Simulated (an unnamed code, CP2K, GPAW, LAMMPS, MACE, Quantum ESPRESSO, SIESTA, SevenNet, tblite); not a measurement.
**Running glassy 52SiO2-24B2O3-12Na2O-12CaO (mol %) (84 atoms) with GPAW**

Aim: run glassy 52SiO2-24B2O3-12Na2O-12CaO (mol %) (84 atoms) in GPAW and see how near its forces come to a plane-wave reference.

Calculated with GPAW 26.7.0; the method is named at each step.

### 1. Set-up

The cell holds 84 atoms: 13 Si, 12 B, 6 Na, 3 Ca and 50 O. Its edges and angles: a = 9.907 Å, b = 9.907 Å, c = 9.907 Å, α = 90.0°, β = 90.0°, γ = 90.0°. 84 atoms (13 Si, 12 B, 6 Na, 3 Ca, 50 O) placed at random at 2.3 g/cm³, melted at 3000 K for 20 ps at fixed volume with the Buckingham and Coulomb pair potential of Guillot and Sator (Geochim. Cosmochim. Acta 71, 1249 (2007)) with the boron terms of Wang et al. (J. Non-Cryst. Solids 498, 294 (2018)). Quenched from 3000 K to 300 K at 50 K/ps and fixed volume, held 10 ps at zero pressure.

The yardstick, on the same geometry:

```
method                                           : Kohn-Sham DFT, PBE, SSSP efficiency 1.3.0 pseudopotentials, plane waves (Quantum ESPRESSO 7.5); sssp-pbe-1.3.0-efficiency, cutoffs 60/480 Ry, Γ point
r.m.s. force component                           : 1.157 eV/Å
longest force                                    : 5.224 eV/Å
pressure                                         : 0.9523 GPa
gap (highest filled to lowest empty level) : 3.291 eV
time                                             : 1.8 min on 4 MPI ranks of Arm Neoverse V2, shared host
CPU time                                         : 7.1 min
```

### 2. PBE, LCAO dzp, h 0.18 Å

Method: Kohn-Sham DFT, PBE, PAW, atomic orbitals (dzp).

run.py reads:

```python
import numpy as np
from ase.io import read
from gpaw import GPAW, FermiDirac

atoms = read("structure.xyz")
atoms.calc = GPAW(
    mode="lcao",
    basis="dzp",
    h=0.18,
    xc="PBE",
    kpts={"size": (1, 1, 1), "gamma": True},
    occupations=FermiDirac(0.05),
    maxiter=200,
    symmetry={"point_group": False},
    txt="gpaw.txt",
)
energy = atoms.get_potential_energy(force_consistent=True)
forces = atoms.get_forces()
print(f"energy {energy:.6f} eV")
print("forces (eV/A)")
for i, (a, f) in enumerate(zip(atoms, forces)):
    print(f"{i:4d} {a.symbol:2s} {f[0]:10.5f} {f[1]:10.5f} {f[2]:10.5f}")
print(f"Fermi level {atoms.calc.get_fermi_level():.4f} eV")
for k in range(len(atoms.calc.get_ibz_k_points())):
    for s in range(atoms.calc.get_number_of_spins()):
        e = atoms.calc.get_eigenvalues(kpt=k, spin=s)
        n = np.searchsorted(e, atoms.calc.get_fermi_level())
        print(f"k {k} spin {s} levels about the Fermi level:", np.round(e[max(n - 6, 0):n], 4).tolist(), "|", np.round(e[n:n + 6], 4).tolist())
```

structure.xyz reads:

```xyz
84
Lattice="9.90728 0.00000 0.00000 0.00000 9.90728 0.00000 0.00000 0.00000 9.90728" Properties=species:S:1:pos:R:3 pbc="T T T"
Si 9.04822 8.69156 5.13405
Si 2.81010 4.44758 0.42126
Si 7.61781 2.30988 7.82437
Si 7.49555 8.41564 9.84477
Si 9.52615 0.87580 2.98863
Si 0.79110 3.71741 4.12044
Si 2.61929 7.33991 6.99930
Si 5.02913 0.45554 7.58036
Si 5.51182 6.05731 4.23744
Si 0.97498 9.50663 0.38916
Si 4.68931 2.60185 1.70207
Si 7.55460 3.52491 0.79387
Si 8.12724 4.77471 5.87086
B 9.16116 9.89797 7.88897
B 3.20847 8.68353 9.55894
B 3.95083 2.69022 6.65829
B 4.42439 8.59011 5.48269
B 6.27983 5.80963 9.37169
B 0.31446 4.50454 1.48867
B 5.49161 0.20369 0.65239
B 3.56652 7.03457 1.54583
B 9.89569 7.02525 0.26869
B 3.75466 3.69106 4.37882
B 3.87731 5.16328 8.05680
B 9.79384 6.54178 7.38003
Na 1.71733 0.51577 5.91920
Na 1.28478 2.42768 8.66005
Na 0.95130 7.07736 2.80039
Na 2.21566 6.33382 4.32770
Na 8.17152 5.71016 2.63187
Na 2.71965 0.02853 3.06085
Ca 5.90771 8.77012 3.07770
Ca 6.31847 1.32609 4.68733
Ca 6.69009 7.33149 6.72625
O 3.41157 7.71292 2.71469
O 6.74815 5.27820 5.06539
O 3.73227 1.36532 7.07578
O 9.08577 7.17872 4.47343
O 3.86394 3.05233 3.04669
O 4.42023 2.83368 5.35251
O 9.51535 9.05416 6.69623
O 5.14227 7.43016 5.04231
O 3.97579 7.80327 0.40947
O 7.18139 4.94086 0.05934
O 8.69314 7.73679 0.79823
O 2.65376 5.20192 8.86474
O 1.09248 6.73655 6.73130
O 6.22643 3.20084 1.65719
O 5.03171 0.27522 9.23537
O 3.75298 6.18383 7.01416
O 3.99323 3.77081 7.52498
O 8.87861 1.38960 7.49476
O 4.27004 5.02973 4.30977
O 9.41925 4.15640 5.01368
O 3.15993 5.70313 1.42278
O 5.05380 8.91457 6.86931
[... 24 atom lines left out ...]
O 6.31966 1.41189 7.35536
O 0.47020 2.14770 3.67124
O 5.88116 6.37603 2.68636
O 0.10739 5.74533 0.80596
```

The run is started by

```sh
OMP_NUM_THREADS=1 python run.py > output.txt
```

The program printed:

```text
energy -584.904170 eV
forces (eV/A)
   0 Si   -0.71126   -2.29297    0.32593
   1 Si   -1.75080    3.15324   -0.00810
   2 Si   -0.02681   -2.20134    2.40514
   3 Si    3.50952   -2.17912   -2.95952
   4 Si   -2.67448    1.43938    1.81817
   5 Si    0.35178   -1.70069   -1.75613
   6 Si   -0.18842   -1.22959    2.28552
   7 Si   -0.19364   -0.07472    1.67489
   8 Si   -1.40657   -1.33219   -2.95040
   9 Si   -0.30763    0.30154   -1.51286
  10 Si   -0.08217    3.00527    1.26904
  11 Si   -0.10302    0.72221   -1.48369
  12 Si    1.55637   -0.29762   -1.29993
  13 B    -0.88294   -0.99079   -0.09398
  14 B    -0.30097   -2.94662   -0.06351
  15 B     1.62134    3.30816    0.73847
  16 B     0.22514    1.92779    0.27491
  17 B    -0.93646   -0.65683    0.22659
  18 B     0.66752    0.25497   -1.56158
  19 B     0.10316   -0.06634   -3.25641
  20 B    -0.54695    0.57170   -0.14921
  21 B    -0.28244   -0.15300   -1.33945
  22 B    -0.15087    0.51454   -0.66438
  23 B    -0.41391    0.14700   -0.00380
[...]
76 O     2.36648    1.12199    0.43420
  77 O    -0.30223    1.16936    0.28771
  78 O     0.24886    1.61571    1.18791
  79 O     3.51043    0.88220   -1.23262
  80 O    -0.26029    0.55988   -1.58901
  81 O     0.90153   -0.02766    0.13032
  82 O     1.35918    0.84937    0.81415
  83 O    -0.16011   -0.66916    1.47719
Fermi level 4.7239 eV
k 0 spin 0 levels about the Fermi level: [2.9161, 3.0286, 3.0746, 3.1809, 3.2766, 3.3953] | [6.6196, 7.5895, 7.6571, 7.9352, 8.0148, 8.2185]
```

gpaw.txt:

```text
Input parameters:
  mode=LCAO(),
  basis={'default': 'dzp'},
  h=0.18,
  kpts=MonkhorstPack(size=(1, 1, 1), gamma=True),
  maxiter=200,
  occupations=Occupations(name='fermi-dirac', width=0.05, fixmagmom=False),
  symmetry=Symmetry(point_group=False),
  xc=XC(name='PBE')
Unit cell  # Å
| periodic |        x |        y |        z |  lengths |    angles |
|----------|----------|----------|----------|----------|-----------|
|      yes | 9.907280 | 0.000000 | 0.000000 | 9.907280 | 90.000000 |
|      yes | 0.000000 | 9.907280 | 0.000000 | 9.907280 | 90.000000 |
|      yes | 0.000000 | 0.000000 | 9.907280 | 9.907280 | 90.000000 |
Number of symmetries: 1
Symmetry operations  # r_c * U_cc + t_c -> r_c
|   | kind |            matrix            |
|---|------|------------------------------|
| 0 |  E   |  1, 0, 0,  0, 1, 0,  0, 0, 1 |
BZ-sampling:
  Number of BZ points: 1
  Number of IBZ points: 1
  Monkhorst-Pack size: [1, 1, 1]
  Monkhorst-Pack shift: [0, 0, 0]
[... lines left out ...]
eigensolver:
density mixing:
  MSR1-Mixer
occupation numbers:
  Fermi-Dirac:
    width: 0.0500  # eV
FastPoissonSolver using
    Stencil: 6*3+1=19 point O(h^6) finite-difference Laplacian
xc functional:
  name: PBE with 2 nearest neighbor stencil
interpolation: tri-quintic # 5. degree polynomial
convergence criteria:
- Maximum [total energy] change in last 3 cyles: 0.0005 eV / valence electron
- Maximum integral of absolute [dens]ity change: 0.0001 electrons / valence electron
- Maximum integral of absolute [eigenst]ate change: 4e-08 eV^2 / valence electron
maximum number of iterations: 200
SCF iterations
|iter     |      energy | eigst |  dens |
|---------|-------------|-------|-------|
|iter:   1| -624.264392 |      c|       |
|iter:   2| -614.138707 |      c| -0.87 |
|iter:   3| -584.406865 |      c| -0.92 |
|iter:   4| -584.769429 |      c| -1.52 |
|iter:   5| -584.938329 |      c| -1.82 |
|iter:   6| -584.904888c|      c| -2.38 |
|iter:   7| -584.904346c|      c| -3.11 |
|iter:   8| -584.904184c|      c| -3.52 |
|iter:   9| -584.904170c|      c| -3.98 |
|iter:  10| -584.904170c|      c| -4.47c|
Converged in 10 steps
Energy contributions relative to reference atoms: (reference = -294643.235799)
Energy contributions:
  Kinetic:         606.153009
  Coulomb:        -541.726366
  Zero:              7.549994
  External:          0.000000
  Xc:             -656.880807
  Entropy:          -0.000000
  Spinorbit:         0.000000
  ----------------------------
  Free energy:    -584.904170
  Extrapolated:   -584.904170
dipole moment: (31.737818, 5.118742, -58.931231)  # |e|*Ang
Fermi level: 4.724
Eigenvalues  # (at kpt = [0.000, 0.000, 0.000])
| band index |      eig [eV] | occ [0-2] |
|------------|---------------|-----------|
|          0 |       -36.427 |     2.000 |
|        ... |               |           |
|        222 |         2.768 |     2.000 |
|        223 |         2.807 |     2.000 |
[...]
|        237 |         8.461 |     0.000 |
|        ... |               |           |
|        279 |        11.661 |     0.000 |
Gap: 3.224 eV
Transition (v -> c):
  (s=0, k=0, n=229, [0.00, 0.00, 0.00]) -> (s=0, k=0, n=230, [0.00, 0.00, 0.00])
No difference between direct/indirect transitions
```

Banners, paths, timers and routine set-up lines are dropped from the logs unmarked, and long logs keep their key lines alone; longer cuts are marked.

Against the reference:

```yaml
r_m_s_force_component: 1.271 eV/Å
r_m_s_difference_of_force_components: 277.8 meV/Å
longest_difference_of_force_vectors: 1002 meV/Å
force_difference_over_r_m_s_force: 24.01 %
slope_of_forces_against_the_reference_s: 1.074
correlation_of_force_components: 0.9781
spacing_of_highest_filled_and_lowest_empty_level: 3.224 eV
gap_difference: -0.0664 eV
```

Length of the force difference by element (eV/Å):

```
element  atoms   mean  most
      B     12   0.16  0.30
     Ca      3   0.17  0.22
     Na      6  0.056  0.13
      O     50   0.57   1.0
     Si     13   0.22  0.44
```

Levels nearest the highest filled one (eV from it): -0.48, -0.37, -0.32, -0.21, -0.12, 0.00, 3.22, 4.19, 4.26, 4.54, 4.62, 4.82.

Local excerpt of 9 atoms (numbers count through the whole input) about B25, which bears the longest force; x, y, z are measured from there.

```
atom      x      y      z  distance (Å)  bonds     Fx     Fy  Fz (eV/Å)
 B25   0.00   0.00   0.00          0.00      3   2.06   1.76       4.70
 O64  -1.13  -0.61  -0.49          1.37      3  -1.35  -0.11      -0.18
 O47   1.21   0.19  -0.65          1.38      3   0.52  -0.54      -1.70
 O75  -0.03   0.39   1.35          1.41      2  -0.37  -0.48      -2.69
 O41  -0.28   2.51  -0.68          2.62      3   1.49   0.19       0.20
 B22   0.10   0.48   2.80          2.84      4  -0.28  -0.15      -1.34
Si13  -1.67  -1.77  -1.51          2.86      4   1.56  -0.30      -1.30
 Si7   2.73   0.80  -0.38          2.87      4  -0.19  -1.23       2.29
 O38  -0.71   0.64  -2.91          3.06      3   1.08  -0.23       0.15
```

Atoms are counted from 1 here, from 0 in the log.

Forces lie 24 % from the reference's.

The difference per atom is largest on O (0.57 eV/Å on average, against 0.22 on Si).

### 3. PBE, LCAO sz(dzp), h 0.18 Å

Method: Kohn-Sham DFT, PBE, PAW, atomic orbitals (sz(dzp)).

Edit run.py of step 2 so:

```diff
@@ -7,3 +7,3 @@
     mode="lcao",
-    basis="dzp",
+    basis="sz(dzp)",
     h=0.18,
```

structure.xyz is that of step 2.

The program printed:

```text
energy -475.799435 eV
forces (eV/A)
   0 Si    1.42561   -2.26096    0.94277
   1 Si   -1.52857    2.91308    0.15360
   2 Si   -0.81839   -1.41208    2.32210
   3 Si    2.99375   -2.10101   -2.91127
   4 Si   -1.37067    2.13430    0.93879
   5 Si   -0.24345   -2.45134   -1.10026
[...]
81 O     1.29990   -0.46475    0.34160
  82 O     2.32262    1.69139   -2.12964
  83 O    -0.20812   -0.65352    1.52042
Fermi level 5.7940 eV
k 0 spin 0 levels about the Fermi level: [3.6886, 3.7699, 3.8472, 3.9159, 4.0486, 4.246] | [7.1348, 7.9268, 8.2986, 8.6163, 8.761, 8.8776]
```

gpaw.txt:

```text
Input parameters:
  mode=LCAO(),
  basis={'default': 'sz(dzp)'},
  h=0.18,
  kpts=MonkhorstPack(size=(1, 1, 1), gamma=True),
  maxiter=200,
  occupations=Occupations(name='fermi-dirac', width=0.05, fixmagmom=False),
[... lines left out ...]
  Fermi-Dirac:
[... lines left out ...]
convergence criteria:
- Maximum [total energy] change in last 3 cyles: 0.0005 eV / valence electron
[... lines left out ...]
Converged in 10 steps
[... lines left out ...]
  Free energy:    -475.799435
[... lines left out ...]
Fermi level: 5.794
[... lines left out ...]
|        ... |               |           |
|        279 |        12.855 |     0.000 |
Gap: 2.889 eV
Transition (v -> c):
  (s=0, k=0, n=229, [0.00, 0.00, 0.00]) -> (s=0, k=0, n=230, [0.00, 0.00, 0.00])
No difference between direct/indirect transitions
```

Against the reference:

```
r.m.s. force component                           : 1.651 eV/Å
r.m.s. difference of force components            : 1046 meV/Å
longest difference of force vectors              : 4370 meV/Å
force difference over r.m.s. force               : 90.38 %
slope of forces against the reference's          : 1.11
correlation of force components                  : 0.7777
gap (highest filled to lowest empty level) : 2.889 eV
gap difference                                   : -0.4019 eV
```

This is a coarse setting, run to see what it loses.

Against the first run (24 %), the force difference from the reference is 90 %, with 381 basis functions against 1164: the smaller basis costs accuracy.

### 4. PBE, LCAO dzp, h 0.18 Å, other mixer settings

Method: Kohn-Sham DFT, PBE, PAW, atomic orbitals (dzp).

Edit run.py of step 3 so:

```diff
@@ -2,3 +2,4 @@
 from ase.io import read
-from gpaw import GPAW, FermiDirac
+from gpaw import GPAW, FermiDirac, Mixer
+from ase.parallel import parprint as print
 
@@ -7,3 +8,3 @@
     mode="lcao",
-    basis="sz(dzp)",
+    basis="dzp",
     h=0.18,
@@ -12,2 +13,3 @@
     occupations=FermiDirac(0.05),
+    mixer=Mixer(0.1, 5, 50),
     maxiter=200,
```

structure.xyz is that of step 3.

The run is started by

```sh
OMP_NUM_THREADS=1 mpirun -np 2 gpaw python run.py > output.txt
```

The program printed:

```text
energy -584.904169 eV
forces (eV/A)
   0 Si   -0.71023   -2.29277    0.32570
   1 Si   -1.75036    3.15309   -0.00763
   2 Si   -0.02766   -2.20057    2.40418
   3 Si    3.50886   -2.17931   -2.95912
   4 Si   -2.67346    1.43896    1.81831
   5 Si    0.35105   -1.70025   -1.75497
   6 Si   -0.18920   -1.22991    2.28572
   7 Si   -0.19262   -0.07405    1.67439
   8 Si   -1.40581   -1.33153   -2.94877
   9 Si   -0.30768    0.30163   -1.51269
  10 Si   -0.08170    3.00480    1.26973
  11 Si   -0.10308    0.72148   -1.48283
[...]
79 O     3.50960    0.88161   -1.23271
  80 O    -0.26062    0.55990   -1.59104
  81 O     0.90083   -0.02803    0.12971
  82 O     1.35990    0.85096    0.81263
  83 O    -0.16019   -0.66888    1.47818
Fermi level 4.6742 eV
k 0 spin 0 levels about the Fermi level: [2.9162, 3.029, 3.0746, 3.1809, 3.2766, 3.3957] | [6.6195, 7.5893, 7.657, 7.9353, 8.0147, 8.2186]
```

gpaw.txt:

```text
Input parameters:
  mode=LCAO(),
  basis={'default': 'dzp'},
  h=0.18,
  kpts=MonkhorstPack(size=(1, 1, 1), gamma=True),
  maxiter=200,
  mixer=Pulay(name='pulay', nmaxold=5, beta=0.1, weight=50, sigma=0.015, g_ss=None),
  occupations=Occupations(name='fermi-dirac', width=0.05, fixmagmom=False),
[... lines left out ...]
  Fermi-Dirac:
[... lines left out ...]
convergence criteria:
- Maximum [total energy] change in last 3 cyles: 0.0005 eV / valence electron
[... lines left out ...]
Converged in 13 steps
[... lines left out ...]
  Free energy:    -584.904169
[... lines left out ...]
dipole moment: (31.737903, 5.118273, -58.930739)  # |e|*Ang
Fermi level: 4.674
Eigenvalues  # (at kpt = [0.000, 0.000, 0.000])
| band index |      eig [eV] | occ [0-2] |
|------------|---------------|-----------|
|          0 |       -36.427 |     2.000 |
|        ... |               |           |
|        222 |         2.768 |     2.000 |
|        223 |         2.807 |     2.000 |
[...]
|        237 |         8.461 |     0.000 |
|        ... |               |           |
|        279 |        11.661 |     0.000 |
Gap: 3.224 eV
Transition (v -> c):
  (s=0, k=0, n=229, [0.00, 0.00, 0.00]) -> (s=0, k=0, n=230, [0.00, 0.00, 0.00])
No difference between direct/indirect transitions
```

Against the reference:

```yaml
r_m_s_force_component: 1.271 eV/Å
r_m_s_difference_of_force_components: 278.2 meV/Å
longest_difference_of_force_vectors: 1004 meV/Å
force_difference_over_r_m_s_force: 24.04 %
slope_of_forces_against_the_reference_s: 1.074
correlation_of_force_components: 0.9781
spacing_of_highest_filled_and_lowest_empty_level: 3.224 eV
gap_difference: -0.0669 eV
energy_less_the_same_level_run_s: 0 meV/atom
r_m_s_force_difference_from_the_same_level_run: 1.001 meV/Å
```

Against the first run (24 %), the force difference from the reference is 24 %: another solver or mixer reaches the same state.

The difference per atom is largest on O (0.57 eV/Å on average, against 0.22 on Si).

(Continued in part 2 of 2.)

[Also dropped from logs without a mark: logging warnings of Python, and SIESTA's first energy breakdown and zero terms.]

[Logs are printed without paths, hosts, clocks, repeated set-up lines and the standing remarks that a program may print on its own settings, such as how far it seeks lower states.]

[Hosts, paths, dates, database ids (printed as entryN), source tags and the programs' standing remarks are cut or masked in the printed files.]
